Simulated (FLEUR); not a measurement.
## FeP: parallel and opposed starts

Does FeP prefer parallel or opposed moments?

Program: FLEUR MaX-R8.1. Level of theory: PBE; all-electron FLAPW, Dirac cores, scalar-relativistic bands. Results are calculated unless marked as measured.

**What experiment says.**

“Anisotropic hyperfine interactions in FeP studied by 57Fe Mossbauer spectroscopy and 31P NMR” (2015, arxiv:1509.06953) quotes from earlier work for FeP, MnP-type orthorhombic, helimagnetic (earlier literature work): moment (Fe2 moment in the two-site helical model) 0.46 μB [literature value from one of two magnetic models that the neutron data could not …].

This is a report of a sequence of runs, with most program output left out.

## (1) The starting structure

The structure is orthorhombic, space group Pnma (No. 62). Conventional cell: a = 5.187 Å, b = 3.093 Å, c = 5.793 Å, α = 90.00°, β = 90.00°, γ = 90.00°. Fe has 6 P at 2.26 to 2.35 Å nearest. P has 6 Fe at 2.26 to 2.35 Å nearest. Farther neighbours are not listed.

As a file:

```xyz
8
Lattice="5.1870 0.0000 0.0000 0.0000 3.0930 0.0000 0.0000 0.0000 5.7930" Properties=species:S:1:pos:R:3 pbc="T T T"
Fe    5.1611    2.3197    1.1586
Fe    0.0259    0.7732    4.6344
Fe    2.6194    0.7732    4.0551
Fe    2.5676    2.3197    1.7379
P     4.2015    2.3197    3.3020
P     0.9855    0.7732    2.4910
P     3.5790    0.7732    0.4055
P     1.6080    2.3197    5.3875
```

## (2) Start 1: ferro ++++

The parallel start comes first: it shows whether parallel moments hold.

inpgen writes inp.xml from crystal.txt; cutoffs, mixing, functional, smearing and local orbitals are then set in the file. The k list default-1 (kpts.xml, not shown) is a Γ-centred 6×10×6 mesh; where the ranks do not divide the number of points, some are split in two of half the weight.

inp.xml

```
<?xml version="1.0" encoding="UTF-8" standalone="no"?>
<fleurInput fleurInputVersion="0.39">
   <comment>
      FeP
   </comment>
   <calculationSetup>
      <cutoffs Kmax="4.4" Gmax="13.2" GmaxXC="13.2" numbands="0"/>
      <scfLoop itmax="90" minDistance="0.00002" maxIterBroyd="15" imix="Anderson" alpha="0.05" precondParam="0.0" spinf="2.0" sdNocoIR="T"/>
      <coreElectrons ctail="T" frcor="F" kcrel="0" coretail_lmax="0"/>
      <xcFunctional name="pbe" relativisticCorrections="F"/>
      <magnetism jspins="2"/>
      <soc l_soc="F" theta="0.0" phi="0.0" spav="F"/>
      <expertModes spex="0" secvar="F"/>
      <geometryOptimization l_f="F" forcealpha="1.0" forcemix="BFGS" epsdisp="0.00001" epsforce="0.00001"/>
      <ldaU l_linMix="F" mixParam="0.05" spinf="1.0"/>
   </calculationSetup>
   <cell>
      <bzIntegration valenceElectrons="84.0" mode="hist" fermiSmearingEnergy="0.00183747">
         <kPointListSelection listName="default-1"/>
         <xi:include xmlns:xi="http://www.w3.org/2001/XInclude" href="kpts.xml"> </xi:include>
      </bzIntegration>
      <xi:include xmlns:xi="http://www.w3.org/2001/XInclude" href="sym.xml"> </xi:include>
      <bulkLattice scale="1.0">
         <bravaisMatrix>
            <row-1>    9.8020094083002007     0.0000000000000000     0.0000000000000000</row-1>
            <row-2>    0.0000000000000000     5.8449229033877996     0.0000000000000000</row-2>
            <row-3>    0.0000000000000000     0.0000000000000000    10.9471834398077998</row-3>
         </bravaisMatrix>
      </bulkLattice>
   </cell>
   <atomSpecies>
      <species name="Iron (Fe) 2.800" element="Fe" atomicNumber="26">
         <mtSphere radius="2.45" gridPoints="811" logIncrement="0.015"/>
         <atomicCutoffs lmax="10" lnonsphr="8"/>
         <electronConfig flipSpins="F">
            <coreConfig>(1s1/2) (2s1/2) (2p1/2) (2p3/2)</coreConfig>
            <valenceConfig>(3s1/2) (3p1/2) (3p3/2) (4s1/2) (3d3/2) (3d5/2)</valenceConfig>
            <stateOccupation state="(3d3/2)" spinUp="1.4" spinDown="1.0"/>
            <stateOccupation state="(3d5/2)" spinUp="3.0" spinDown="0.6"/>
         </electronConfig>
         <energyParameters s="4" p="4" d="3" f="4"/>
         <lo type="SCLO" l="0" n="3" eDeriv="0"/>
         <lo type="SCLO" l="1" n="3" eDeriv="0"/>
      </species>
      <species name="Phosphorous (P)" element="P" atomicNumber="15">
         <mtSphere radius="1.65" gridPoints="547" logIncrement="0.021"/>
         <atomicCutoffs lmax="6" lnonsphr="4"/>
         <electronConfig flipSpins="F">
            <coreConfig>(1s1/2) (2s1/2) (2p1/2) (2p3/2)</coreConfig>
            <valenceConfig>(3s1/2) (3p1/2) (3p3/2)</valenceConfig>
            <stateOccupation state="(3p1/2)" spinUp="0.500000" spinDown="0.500000"/>
            <stateOccupation state="(3p3/2)" spinUp="1.000000" spinDown="1.000000"/>
         </electronConfig>
         <energyParameters s="3" p="3" d="3" f="4"/>
      </species>
   </atomSpecies>
   <atomGroups>
      <atomGroup species="Iron (Fe) 2.800">
         <relPos label="                   1">-.0050000000 -1.000/4.000 1.000/5.000</relPos>
         <relPos label="                   2">.0050000000 1.000/4.000 -1.000/5.000</relPos>
         <relPos label="                   3">-.4950000000 1.000/4.000 -3.000/10.000</relPos>
         <relPos label="                   4">.4950000000 -1.000/4.000 3.000/10.000</relPos>
         <force calculate="T" relaxXYZ="TTT"/>
      </atomGroup>
      <atomGroup species="Phosphorous (P)">
         <relPos label="                   5">-.1900000000 -1.000/4.000 -.4300000000</relPos>
         <relPos label="                   6">.1900000000 1.000/4.000 .4300000000</relPos>
         <relPos label="                   7">-.3100000000 1.000/4.000 .0700000000</relPos>
         <relPos label="                   8">.3100000000 -1.000/4.000 -.0700000000</relPos>
         <force calculate="T" relaxXYZ="TTT"/>
      </atomGroup>
   </atomGroups>
   <output dos="F" band="F" slice="F">
      <bandDOS minEnergy="-.5*Htr" maxEnergy="0.5*Htr" sigma="0.015" storeEVData="T"/>
      <plotting iplot="0" polar="F">
         <plot TwoD="T" vec1="  1.0  0.0  0.0" vec2="  0.0  1.0  0.0" vec3="  0.0  0.0  1.0" zero="  0.0  0.0  0.0" file="plot"/>
      </plotting>
      <moessbauerParams electricFieldGradient="F" isomerShift="F" coreHyperfine="F" valenceHyperfine="F"/>
   </output>
</fleurInput>
```

crystal.txt

```
FeP
&input film=F cartesian=F /
5.18700000000  0.00000000000  0.00000000000
0.00000000000  3.09300000000  0.00000000000
0.00000000000  0.00000000000  5.79300000000
1.8897261246
1.0 1.0 1.0

8
26 0.99500000000  0.75000000000  0.20000000000 : 2.800
26 0.00500000000  0.25000000000  0.80000000000 : 2.800
26 0.50500000000  0.25000000000  0.70000000000 : 2.800
26 0.49500000000  0.75000000000  0.30000000000 : 2.800
15 0.81000000000  0.75000000000  0.57000000000
15 0.19000000000  0.25000000000  0.43000000000
15 0.69000000000  0.25000000000  0.07000000000
15 0.31000000000  0.75000000000  0.93000000000

&kpt div1=6 div2=10 div3=6 gamma=T /
```

Started as:

```console
$ OMP_NUM_THREADS=1 inpgen -f crystal.txt > inpgen.log  # inp.xml is then edited as shown
$ OMP_NUM_THREADS=1 mpirun -n 4 fleur_MPI > fleur.log
```

Elapsed: 8.4 min, on 4 MPI ranks of Intel Xeon Platinum 8488C (Sapphire Rapids), shared host; peak memory 0.59 GiB.

Spin moment in the muffin-tin sphere by atom:

```
atom  spin moment in the muffin-tin sphere (μB)
 Fe1                                      0.469
 Fe2                                      0.469
 Fe3                                      0.469
 Fe4                                      0.469
  P5                                     -0.014
  P6                                     -0.014
  P7                                     -0.014
  P8                                     -0.014
```

This step gave:

```
free energy                                                       : -175780.0581 eV
program's band gap on this mesh (in a metal only a level spacing) : 0.001539 eV
magnetization                                                     : 1.708 μB
final state                                                       : ferromagnetic
```

After 28 cycles the largest moment stands at 0.469 μB.

## (3) Order 2, typed as antiferro ++--

Reversing part of the moments tests the sign of the couplings between them.

Edit inp.xml of step 2 so:

```diff
@@ -44,2 +44,15 @@
       </species>
+      <species name="Iron (Fe) -2.800" element="Fe" atomicNumber="26">
+         <mtSphere radius="2.45" gridPoints="811" logIncrement="0.015"/>
+         <atomicCutoffs lmax="10" lnonsphr="8"/>
+         <electronConfig flipSpins="F">
+            <coreConfig>(1s1/2) (2s1/2) (2p1/2) (2p3/2)</coreConfig>
+            <valenceConfig>(3s1/2) (3p1/2) (3p3/2) (4s1/2) (3d3/2) (3d5/2)</valenceConfig>
+            <stateOccupation state="(3d3/2)" spinUp="1.0" spinDown="1.4"/>
+            <stateOccupation state="(3d5/2)" spinUp="0.6" spinDown="3.0"/>
+         </electronConfig>
+         <energyParameters s="4" p="4" d="3" f="4"/>
+         <lo type="SCLO" l="0" n="3" eDeriv="0"/>
+         <lo type="SCLO" l="1" n="3" eDeriv="0"/>
+      </species>
       <species name="Phosphorous (P)" element="P" atomicNumber="15">
@@ -60,2 +73,5 @@
          <relPos label="                   2">.0050000000 1.000/4.000 -1.000/5.000</relPos>
+         <force calculate="T" relaxXYZ="TTT"/>
+      </atomGroup>
+      <atomGroup species="Iron (Fe) -2.800">
          <relPos label="                   3">-.4950000000 1.000/4.000 -3.000/10.000</relPos>
@@ -67,2 +83,5 @@
          <relPos label="                   6">.1900000000 1.000/4.000 .4300000000</relPos>
+         <force calculate="T" relaxXYZ="TTT"/>
+      </atomGroup>
+      <atomGroup species="Phosphorous (P)">
          <relPos label="                   7">-.3100000000 1.000/4.000 .0700000000</relPos>
```

Edit crystal.txt of step 2 so:

```diff
@@ -11,4 +11,4 @@
 26 0.00500000000  0.25000000000  0.80000000000 : 2.800
-26 0.50500000000  0.25000000000  0.70000000000 : 2.800
-26 0.49500000000  0.75000000000  0.30000000000 : 2.800
+26 0.50500000000  0.25000000000  0.70000000000 : -2.800
+26 0.49500000000  0.75000000000  0.30000000000 : -2.800
 15 0.81000000000  0.75000000000  0.57000000000
```

Wall time 11 min (4 MPI ranks); peak memory 0.77 GiB.

Spin moment in the muffin-tin sphere by atom:

```
atom  spin moment in the muffin-tin sphere (μB)
 Fe1                                      0.648
 Fe2                                      0.648
 Fe3                                     -0.648
 Fe4                                     -0.648
  P5                                     -0.002
  P6                                     -0.002
  P7                                      0.002
  P8                                      0.002
```

Read from the output:

```yaml
free_energy: -175780.1022 eV
program_s_band_gap_on_this_mesh_in_a_metal_only_a_level_spacing: 4.01e-6 eV
magnetization: 0 μB
final_state: antiferromagnetic
```

It lies 11.0 meV a seeded atom under the first start, and its largest moment is 0.648 μB against 0.469 μB.

## (4) Start 3: antiferro +-+-

Edit inp.xml of step 3 so:

```diff
@@ -72,3 +72,3 @@
          <relPos label="                   1">-.0050000000 -1.000/4.000 1.000/5.000</relPos>
-         <relPos label="                   2">.0050000000 1.000/4.000 -1.000/5.000</relPos>
+         <relPos label="                   3">-.4950000000 1.000/4.000 -3.000/10.000</relPos>
          <force calculate="T" relaxXYZ="TTT"/>
@@ -76,3 +76,3 @@
       <atomGroup species="Iron (Fe) -2.800">
-         <relPos label="                   3">-.4950000000 1.000/4.000 -3.000/10.000</relPos>
+         <relPos label="                   2">.0050000000 1.000/4.000 -1.000/5.000</relPos>
          <relPos label="                   4">.4950000000 -1.000/4.000 3.000/10.000</relPos>
@@ -82,3 +82,3 @@
          <relPos label="                   5">-.1900000000 -1.000/4.000 -.4300000000</relPos>
-         <relPos label="                   6">.1900000000 1.000/4.000 .4300000000</relPos>
+         <relPos label="                   7">-.3100000000 1.000/4.000 .0700000000</relPos>
          <force calculate="T" relaxXYZ="TTT"/>
@@ -86,3 +86,3 @@
       <atomGroup species="Phosphorous (P)">
-         <relPos label="                   7">-.3100000000 1.000/4.000 .0700000000</relPos>
+         <relPos label="                   6">.1900000000 1.000/4.000 .4300000000</relPos>
          <relPos label="                   8">.3100000000 -1.000/4.000 -.0700000000</relPos>
```

Edit crystal.txt of step 3 so:

```diff
@@ -10,4 +10,4 @@
 26 0.99500000000  0.75000000000  0.20000000000 : 2.800
-26 0.00500000000  0.25000000000  0.80000000000 : 2.800
-26 0.50500000000  0.25000000000  0.70000000000 : -2.800
+26 0.00500000000  0.25000000000  0.80000000000 : -2.800
+26 0.50500000000  0.25000000000  0.70000000000 : 2.800
 26 0.49500000000  0.75000000000  0.30000000000 : -2.800
```

It took 22 min on 4 MPI ranks; peak memory 0.87 GiB; 86 min of CPU time.

Spin moment in the muffin-tin sphere by atom:

```
atom  spin moment in the muffin-tin sphere (μB)
 Fe1                                      0.748
 Fe2                                     -0.748
 Fe3                                      0.748
 Fe4                                     -0.748
  P5                                      0.000
  P6                                      0.000
  P7                                      0.000
  P8                                      0.000
```

Numbers from this step:

| Property | Result |
| --- | --- |
| free energy | -175780.1319 eV |
| program's band gap on this mesh (in a metal only a level spacing) | 9.44e-7 eV |
| magnetization | 0 μB |
| final state | antiferromagnetic |

It lies 18.4 meV a seeded atom under the first start, and its largest moment is 0.748 μB against 0.469 μB.

## (5) Run 4 (antiferro +--+)

Edit inp.xml of step 4 so:

```diff
@@ -72,3 +72,3 @@
          <relPos label="                   1">-.0050000000 -1.000/4.000 1.000/5.000</relPos>
-         <relPos label="                   3">-.4950000000 1.000/4.000 -3.000/10.000</relPos>
+         <relPos label="                   4">.4950000000 -1.000/4.000 3.000/10.000</relPos>
          <force calculate="T" relaxXYZ="TTT"/>
@@ -77,3 +77,3 @@
          <relPos label="                   2">.0050000000 1.000/4.000 -1.000/5.000</relPos>
-         <relPos label="                   4">.4950000000 -1.000/4.000 3.000/10.000</relPos>
+         <relPos label="                   3">-.4950000000 1.000/4.000 -3.000/10.000</relPos>
          <force calculate="T" relaxXYZ="TTT"/>
@@ -82,3 +82,3 @@
          <relPos label="                   5">-.1900000000 -1.000/4.000 -.4300000000</relPos>
-         <relPos label="                   7">-.3100000000 1.000/4.000 .0700000000</relPos>
+         <relPos label="                   8">.3100000000 -1.000/4.000 -.0700000000</relPos>
          <force calculate="T" relaxXYZ="TTT"/>
@@ -87,3 +87,3 @@
          <relPos label="                   6">.1900000000 1.000/4.000 .4300000000</relPos>
-         <relPos label="                   8">.3100000000 -1.000/4.000 -.0700000000</relPos>
+         <relPos label="                   7">-.3100000000 1.000/4.000 .0700000000</relPos>
          <force calculate="T" relaxXYZ="TTT"/>
```

Edit crystal.txt of step 4 so:

```diff
@@ -11,4 +11,4 @@
 26 0.00500000000  0.25000000000  0.80000000000 : -2.800
-26 0.50500000000  0.25000000000  0.70000000000 : 2.800
-26 0.49500000000  0.75000000000  0.30000000000 : -2.800
+26 0.50500000000  0.25000000000  0.70000000000 : -2.800
+26 0.49500000000  0.75000000000  0.30000000000 : 2.800
 15 0.81000000000  0.75000000000  0.57000000000
```

It took 20 min on 4 MPI ranks; peak memory 0.87 GiB.

Numbers from this step:

- free energy: -175780.1199 eV
- program's band gap on this mesh (in a metal only a level spacing): 1.96e-6 eV
- magnetization: 0 μB
- final state: antiferromagnetic
- largest moment: 0.6219 μB

It lies 15.4 meV a seeded atom under the first start, and its largest moment is 0.622 μB against 0.469 μB.

## (6) Run 5 (ferri +++-)

Edit inp.xml of step 5 so:

```diff
@@ -72,3 +72,10 @@
          <relPos label="                   1">-.0050000000 -1.000/4.000 1.000/5.000</relPos>
-         <relPos label="                   4">.4950000000 -1.000/4.000 3.000/10.000</relPos>
+         <force calculate="T" relaxXYZ="TTT"/>
+      </atomGroup>
+      <atomGroup species="Iron (Fe) 2.800">
+         <relPos label="                   2">.0050000000 1.000/4.000 -1.000/5.000</relPos>
+         <force calculate="T" relaxXYZ="TTT"/>
+      </atomGroup>
+      <atomGroup species="Iron (Fe) 2.800">
+         <relPos label="                   3">-.4950000000 1.000/4.000 -3.000/10.000</relPos>
          <force calculate="T" relaxXYZ="TTT"/>
@@ -76,4 +83,3 @@
       <atomGroup species="Iron (Fe) -2.800">
-         <relPos label="                   2">.0050000000 1.000/4.000 -1.000/5.000</relPos>
-         <relPos label="                   3">-.4950000000 1.000/4.000 -3.000/10.000</relPos>
+         <relPos label="                   4">.4950000000 -1.000/4.000 3.000/10.000</relPos>
          <force calculate="T" relaxXYZ="TTT"/>
@@ -82,3 +88,2 @@
          <relPos label="                   5">-.1900000000 -1.000/4.000 -.4300000000</relPos>
-         <relPos label="                   8">.3100000000 -1.000/4.000 -.0700000000</relPos>
          <force calculate="T" relaxXYZ="TTT"/>
@@ -87,3 +92,10 @@
          <relPos label="                   6">.1900000000 1.000/4.000 .4300000000</relPos>
+         <force calculate="T" relaxXYZ="TTT"/>
+      </atomGroup>
+      <atomGroup species="Phosphorous (P)">
          <relPos label="                   7">-.3100000000 1.000/4.000 .0700000000</relPos>
+         <force calculate="T" relaxXYZ="TTT"/>
+      </atomGroup>
+      <atomGroup species="Phosphorous (P)">
+         <relPos label="                   8">.3100000000 -1.000/4.000 -.0700000000</relPos>
          <force calculate="T" relaxXYZ="TTT"/>
```

Edit crystal.txt of step 5 so:

```diff
@@ -10,5 +10,5 @@
 26 0.99500000000  0.75000000000  0.20000000000 : 2.800
-26 0.00500000000  0.25000000000  0.80000000000 : -2.800
-26 0.50500000000  0.25000000000  0.70000000000 : -2.800
-26 0.49500000000  0.75000000000  0.30000000000 : 2.800
+26 0.00500000000  0.25000000000  0.80000000000 : 2.800
+26 0.50500000000  0.25000000000  0.70000000000 : 2.800
+26 0.49500000000  0.75000000000  0.30000000000 : -2.800
 15 0.81000000000  0.75000000000  0.57000000000
```

Run time: 30 min. Hardware: 4 MPI ranks; peak memory 1.2 GiB.

The run was cut off at its time limit.

After 39 cycles the density distance stands at 4.3e-4 me/bohr³, still falling.

(Continued in part 2 of 2.)

[Logs and program files are shortened in this print: banners, set-up blocks, solver, clock and traceback lines can be left out without a mark of their own.]

[Logs are printed without paths, hosts, clocks, repeated set-up lines and the standing remarks that a program may print on its own settings, such as how far it seeks lower states.]

[Hosts, paths, dates, database ids (printed as entryN), source tags and the programs' standing remarks are cut or masked in the printed files.]

[Where a cell is said to come from a database of computed structures, the database is the Materials Project.]
